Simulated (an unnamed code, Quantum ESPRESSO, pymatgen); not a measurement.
# How much do settings and programs move the PBE cell of PbO2 (Plattnerite)?, part 2 of 2

A determination of PbO2 (Plattnerite) (doi:10.1107/S0567740880008813, 1980; from the Crystallography Open Database) has the symmetry P4_2/mnm by its coordinates and, in the standard setting, a = 4.9578 Å, c = 3.3878 Å; the temperature isn't stated. Of 2 other database entries left by a screen for date, conditions and known doubts (one for each paper, copies merged, outliers from papers on other subjects dropped), 2 agree within 0.3 % on the edges; their volumes differ by -0.1 to 0.0 %. The database also has entries of this formula in Pnma, Fm-3m and Pbcn, which weren't examined. The calculations give a static lattice, without the thermal and zero-point expansion that the measured cell holds, so a cell somewhat smaller than measured can be the better one. Before PBE is judged against this, how far do numerical settings and the program move its result?

Plane-wave DFT relaxations.

So far. Step 5 (PBE, k-mesh 8×8×10): PBE, k-mesh 8×8×10: volume error +6.8 %, against +6.8 % for PBE; the edges move by 0.05 % at most. Step 6 (PBE, smearing 0.01 eV): PBE, smearing 0.01 eV: volume error +6.8 %, against +6.8 % for PBE; the edges move by 0.03 % at most.

## 7. PBE (QE, GBRV)

Level of this step: DFT, PBE, plane waves, GBRV 1.5 ultrasoft potentials, scalar-relativistic, no spin, cell and ions relaxed at zero pressure, no thermal or zero-point expansion (Quantum ESPRESSO).

Another program, Quantum ESPRESSO, with other potentials tests how much of the PBE result belongs to the implementation.

The input, pw.in:

```
&control
  calculation = 'vc-relax'
  pseudo_dir = './'
  outdir = './tmp'
  disk_io = 'none'
  tstress = .true.
  tprnfor = .true.
  forc_conv_thr = 3.89e-04
  etot_conv_thr = 1.0e-4
  nstep = 60
/
&system
  ibrav = 0
  nat = 6
  ntyp = 2
  ecutwfc = 40
  ecutrho = 240
  occupations = 'smearing'
  smearing = 'fd'
  degauss = 0.00367
/
&electrons
  conv_thr = 3.0e-08
  mixing_beta = 0.4
  electron_maxstep = 120
/
&ions
/
&cell
  press_conv_thr = 0.15
/
ATOMIC_SPECIES
  Pb 207.200 pb_pbe_v1.uspp.F.UPF
  O 15.999 o_pbe_v1.2.uspp.F.UPF
CELL_PARAMETERS angstrom
  4.95770000 0.00000000 0.00000000
  0.00000000 4.95770000 0.00000000
  0.00000000 0.00000000 3.38790000
ATOMIC_POSITIONS crystal
  Pb 0.00000000 0.00000000 0.00000000
  Pb 0.50000000 0.50000000 0.50000000
  O 0.30720000 0.30720000 0.00000000
  O 0.19280000 0.80720000 0.50000000
  O 0.69280000 0.69280000 0.00000000
  O 0.80720000 0.19280000 0.50000000
K_POINTS automatic
  6 6 8 0 0 0
```

On the command line:

```
> OMP_NUM_THREADS=1 mpirun -n 4 pw.x -nk 4 -in pw.in > pw.x.log
```

Numbers of over 12 decimals in the logs are rounded to 6 here.

Output:

```text
Program PWSCF v.7.5 starts

     This program is part of the open-source Quantum ESPRESSO suite
     for quantum simulation of materials; please cite
         "P. Giannozzi et al., J. Phys.:Condens. Matter 21 395502 (2009);
         "P. Giannozzi et al., J. Phys.:Condens. Matter 29 465901 (2017);
         "P. Giannozzi et al., J. Chem. Phys. 152 154105 (2020);
          URL
     in publications or presentations arising from this work. More details at

[...]
0.00000000   0.00000940   0.00000000            0.00        1.38        0.00
   0.00000000   0.00000000   0.00000620            0.00        0.00        0.91

     Message from routine punch:
     Nothing written, as per user request (disk_io='none')

     [... timings left out ...]
=------------------------------------------------------------------------------=
   JOB DONE.
=------------------------------------------------------------------------------=
[key lines of the parts left out:]
!    total energy              =    -457.28706755 Ry
the Fermi energy is     7.6127 ev
convergence has been achieved in  12 iterations
```

Conventional cell: a = 5.0739 Å (+2.34 %), c = 3.4380 Å (+1.48 %); volume 14.752 Å³ an atom.

PBE (QE, GBRV): volume error +6.3 %, against +6.8 % for PBE; the edges move by 0.17 % at most.

## 8. PBE, at most 2 steps

The next run changes the settings shown in the input.

The input, input.yaml:

```yaml
crystal:
  lattice:
    - [4.9577, 0.0, 0.0]
    - [0.0, 4.9577, 0.0]
    - [0.0, 0.0, 3.3879]
  atoms:
    - { symbol: Pb, position: [0.0, 0.0, 0.0] }
    - { symbol: Pb, position: [0.5, 0.5, 0.5] }
    - { symbol: O, position: [0.3072, 0.3072, 0.0] }
    - { symbol: O, position: [0.1928, 0.8072, 0.5] }
    - { symbol: O, position: [0.6928, 0.6928, 0.0] }
    - { symbol: O, position: [0.8072, 0.1928, 0.5] }
kpoints:
  mp_grid: { grid: [6, 6, 8] }
scf:
  occupations: { method: fermi_dirac, width: 0.05 }
  max_iter: 80
hamiltonian:
  xc: pbe
  pseudopotentials: { kind: paw, paw: { folder: soft_1 } }
relax:
  f_tol: 0.01
  max_steps: 2
  cell: { stress_tol: 0.02 }
output:
  forces: true
  stress: true
```

On the command line:

```
> dft run input.yaml --threads 4 --pin off --max-ram 10240MiB --backend cpu --events-out ev --progress --plain --runs-dir out
```

Output:

```text
The last accepted step is kept in <dir> (removed where the run ends without a failure and the disk answers)
Engine: dft, aarch64-unknown-linux-gnu
Pseudopotentials: kind: paw
Pseudopotential: Pb, paw, valence charge 14, recommended cutoff 420 eV (normal), soft_1/Pb.paw
Pseudopotential: O, paw, valence charge 6, recommended cutoff 420 eV (normal), soft_1/O.paw
Functional definition: PBE
  parameter kappa = 0.804
  parameter beta = 0.066725
  exchange = pbe_x(kappa = kappa, mu = beta*pi^2/3)
  correlation = pbe_c(beta = beta)
Crystal: 6 atoms, lattice volume = 83.270 Å³
Basis set: ecut = 420 eV, 1623 PW (Γ), exchange–correlation on 72×72×48 points (8 copies of the dense FFT grid, shifted against one another)
Bands: 32, of which v1, the nominal top of the filled ones, is band 26 counted from 1 (25 counted from 0)
Symmetry: 16 space group operations
Space group: P42/mnm (ITA 136), of the structure as read, at distance tolerance 4.4e-5 Å
k-points: 50 of 288
Non-local potential: Pb, projectors of the file, l = 0: 2, l = 1: 2, l = 2: 2, l = 3: 1
Non-local potential: O, projectors of the file, l = 0: 2, l = 1: 2, l = 2: 1
PAW form: soft (Blöchl's): semilocal exchange-correlation on the pseudo side does not see the compensation charge
PAW one-centre angular grid: Pb, 590 points (default); XC on 64 Gauss nodes
PAW one-centre angular grid: O, 110 points (default); XC on 64 Gauss nodes
Initial density: superposition of atomic densities (chi_scale 0.1, normalization cell, long waves kept (reshape's long-wave potential 0.00 eV rms))
Initial wavefunctions: pseudopotential atomic-orbital guess
Functional: x = pbe(κ = 0.804, μ = 0.219515), c = pbe(β = 0.066725)
SCF iter   1: F=—  HF=-26083.295367 eV  |F-HF|=—  |Δ(HF+E_count)|=         —  Δρ=8.48e-2  dr2=4.93e0  ethr=3.10e-3  ⟨swp⟩=6.4  Hψ=7049  notcnv=0
preconditioner: auto → Resta (q_TF=auto, 2.522 Å⁻¹)  ε∞=4.1  [insulator: Δε(μ)=0.568 eV  Ē_g=16.645 eV  σ=0.050 eV  W_gap=0.87  n_scr=18 (ndim 8)  ℏωp=29.3 eV  f_vac=0.000  D(μ)=0.13/eV (n_scr^D=0)  ε∞_Penn≈4.1]
SCF iter   2: F=—  HF=-26082.403318 eV  |F-HF|=—  |Δ(HF+E_count)|=   8.92e-1  Δρ=4.24e-2  dr2=1.20e0  ethr=3.10e-3  ⟨swp⟩=2.9  Hψ=3141  notcnv=0  defer=84
SCF iter   3: F=—  HF=-26082.138855 eV  |F-HF|=—  |Δ(HF+E_count)|=   2.64e-1  Δρ=6.11e-3  dr2=2.82e-2  ethr=2.30e-3  ⟨swp⟩=2.7  Hψ=2386  notcnv=0  defer=84
SCF iter   4: F=—  HF=-26082.145818 eV  |F-HF|=—  |Δ(HF+E_count)|=   6.96e-3  Δρ=1.25e-3  dr2=1.01e-3  ethr=5.43e-5  ⟨swp⟩=3.0  Hψ=3315  notcnv=0  defer=82
SCF iter   5: F=—  HF=-26082.147313 eV  |F-HF|=—  |Δ(HF+E_count)|=   1.49e-3  Δρ=1.91e-4  dr2=3.97e-5  ethr=1.95e-6  ⟨swp⟩=2.5  Hψ=2989  notcnv=0  defer=82
[...]
SCF 2 converged in 11 iterations: F = -26082.272626 eV  dr2 = 1.23e-12
[...]
relax step   2: F+E_penalty+E_count = -26082.27262637 eV  Δ(F+E_penalty+E_count) = -1.254e-1 eV  max|allowed force component| = 3.263e-2 eV/Å  Δτ_max = 0.0021 Å  P = -0.483 GPa  Ω = 88.822 Å³  energy of the carried Pulay correction = -1.216e-2 eV  (11 SCF iters, accepted)
Step failed. What follows is not a result of the run: it is the report of the last solve that finished, which converged after 11 SCF iterations.
Free energy (F): -26082.272626 eV
Harris-Foulkes:  -26082.272626 eV  (|F-HF|=1.09e-11)
Internal energy: -26082.267186 eV  (E = F + TS)
E sigma→0 (E₀):  -26082.269906 eV
Entropy (-TS):   -0.005441 eV (-0.907 meV/atom)
Fermi energy:    7.434449 eV
--- Per-component energies (eV) ---
  E_band       = -110.364766
  E_kinetic    = 1257.469828
  E_local      = -3434.889411  (includes V_loc(G=0)·N_el)
  E_nonlocal   = 834.812929
  E_hartree    = 1304.034714
  E_xc         = -684.521213
  E_vxc        = -625.696040  (∫ρ·V_xc dr)
  E_paw        = -21461.691152  (= ΣΔE_a)
  E_vpaw       = -750.134463  (= ΣTr[D̂ρ^β])
  E_aug_tail   = 0.002955  (compensation charges beyond the density's cutoff)
  E_ewald      = -3897.485836
  E_smearing   = -0.005441  (= −TS)
  E_closure    = 0.000000  (closes the sum)
  Σ components = -26082.272626   (vs F -26082.272626, Δ=0.00e0)
--- Forces (eV/Å), atoms counted from 1 ---
  atom   1  Pb     0.00000000     0.00000000    -0.00000000
  atom   2  Pb     0.00000000    -0.00000000     0.00000000
  atom   3  O      0.03263109     0.03263109    -0.00000000
  atom   4  O     -0.03263109     0.03263109    -0.00000000
  atom   5  O     -0.03263109    -0.03263109     0.00000000
  atom   6  O      0.03263109    -0.03263109     0.00000000
  max |Σ_I F_I| component: 6.94e-18 eV/Å
--- Stress (GPa, compression-positive) ---
       -0.590051       0.000000       0.000000
        0.000000      -0.590051       0.000000
        0.000000       0.000000      -1.287480
  P = ⅓ Tr σ = -0.8225 GPa (-8.225 kbar)
--- Band table (eV; the first three rows and the last of 50) ---
  k-point 0: bands = [... 22 lower, 6.7595, 6.7595, 6.8626, 6.8626, 7.4920, 11.2685, 13.1285, 13.1285, ... 2 higher]
  k-point 1: bands = [... 22 lower, 6.2757, 6.9256, 6.9256, 7.4009, 7.4751, 11.3756, 13.6580, 13.6580, ... 2 higher]
  k-point 2: bands = [... 22 lower, 5.7318, 6.8810, 6.8810, 7.1487, 8.8364, 11.4865, 14.8357, 14.8357, ... 2 higher]
  k-point 49: bands = [... 22 lower, 6.7859, 6.7859, 6.9320, 6.9320, 9.9205, 9.9205, 15.5575, 15.5575, ... 2 higher]
End of that report.
this run last wrote the structure of step 2 to <dir>
Error: variable-cell relaxation did not converge after 2 steps: max|allowed force component| = 3.26e-2 eV/Å (threshold 1.0e-2), largest principal stress residual = 9.48e-1 GPa on the free part of the cell (threshold 2.0e-2). Raise `relax.max_steps` over both its present limit and 2, loosen the thresholds, or start from a cell closer to the target (`relax.cell.p_target` or `relax.cell.sigma_target`). Where this run's directory can be resumed (`checkpoint.write`), a resume goes on for up to `relax.max_steps` more
```

Wall time 5.8 s (4 threads); peak memory 0.43 GiB.

No converged result was reached; the numbers in the log don't describe the system.

The program's message: “Error: variable-cell relaxation did not converge after 2 steps: max|allowed force component| = 3.26e-2 eV/Å (threshold 1.0e-2), largest principal stress residual = 9.48e-1 GPa on the free part of the …”

The fault put into the input: too few relaxation steps (max_steps = 2).

The walk stopped before its thresholds were met. The cure is a larger step limit or a restart from the last geometry.

## 9. Side by side

| run | Δa (%) | Δc (%) | c/a | ΔV (%) | largest atom shift from the start (Å) | wall time |
| --- | --- | --- | --- | --- | --- | --- |
| PBE | +2.51 | +1.61 | 0.6773 | +6.8 | 0.006 | 22 s |
| PBE, k-mesh 4×4×6 | +2.46 | +1.61 | 0.6777 | +6.7 | 0.006 | 9.8 s |
| PBE, cutoff 600 eV | +2.52 | +1.60 | 0.6772 | +6.8 | 0.006 | 20 s |
| PBE, k-mesh 8×8×10 | +2.49 | +1.67 | 0.6778 | +6.8 | 0.006 | 36 s |
| PBE, smearing 0.01 eV | +2.52 | +1.58 | 0.6771 | +6.8 | 0.006 | 21 s |
| PBE (QE, GBRV) | +2.34 | +1.48 | 0.6776 | +6.3 | 0.005 | – |

The measured c/a is 0.6833. Shifts are changes of fractional coordinates times the final cell. The unnamed code times are on 4 threads of Arm Neoverse V1, shared host.

## 10. Summary of results

| Property | Result |
| --- | --- |
| measured volume | 13.879 Å³ an atom |
| PBE, base settings | 14.820 Å³ an atom (+6.8 %) |
| range over the runs of the table | +6.3 to +6.8 % |

In words: Among the runs of the table, settings and programs move the PBE volume by 0.5 points at most (PBE (QE, GBRV)) and single edges by 0.17 %, against a volume error of +6.8 % in the base run. A denser mesh and a higher cutoff move no edge by more than 0.06 %. Across programs and their potentials the volume differs by -0.5 points (PBE (QE, GBRV)); their own cutoffs and meshes weren't tested, so this compares set-ups and not programs. Thermal and zero-point motion add to the measured volume, from a few tenths of a percent in stiff or open networks to a few percent in soft salts, soft metals and crystals of the lightest elements. A static lattice lacks it, so the fair target lies below the measured volume, by an amount that wasn't calculated. The base run ends metallic, which semilocal functionals often give for oxides and halides that have a gap; the true state of PbO2 (Plattnerite) wasn't checked here. No run shown here has spin-orbit coupling, which can matter for elements this heavy. The series held 16 more runs that this account leaves out, of which 5 used unsound settings on purpose. Their results may lie outside the ranges given here.

[Logs are printed without paths, hosts, clocks, repeated set-up lines and the standing remarks that a program may print on its own settings, such as how far it seeks lower states.]

[Hosts, paths, dates, database ids (printed as entryN), source tags and the programs' standing remarks are cut or masked in the printed files.]

[Quantum ESPRESSO's closing line is left out.]
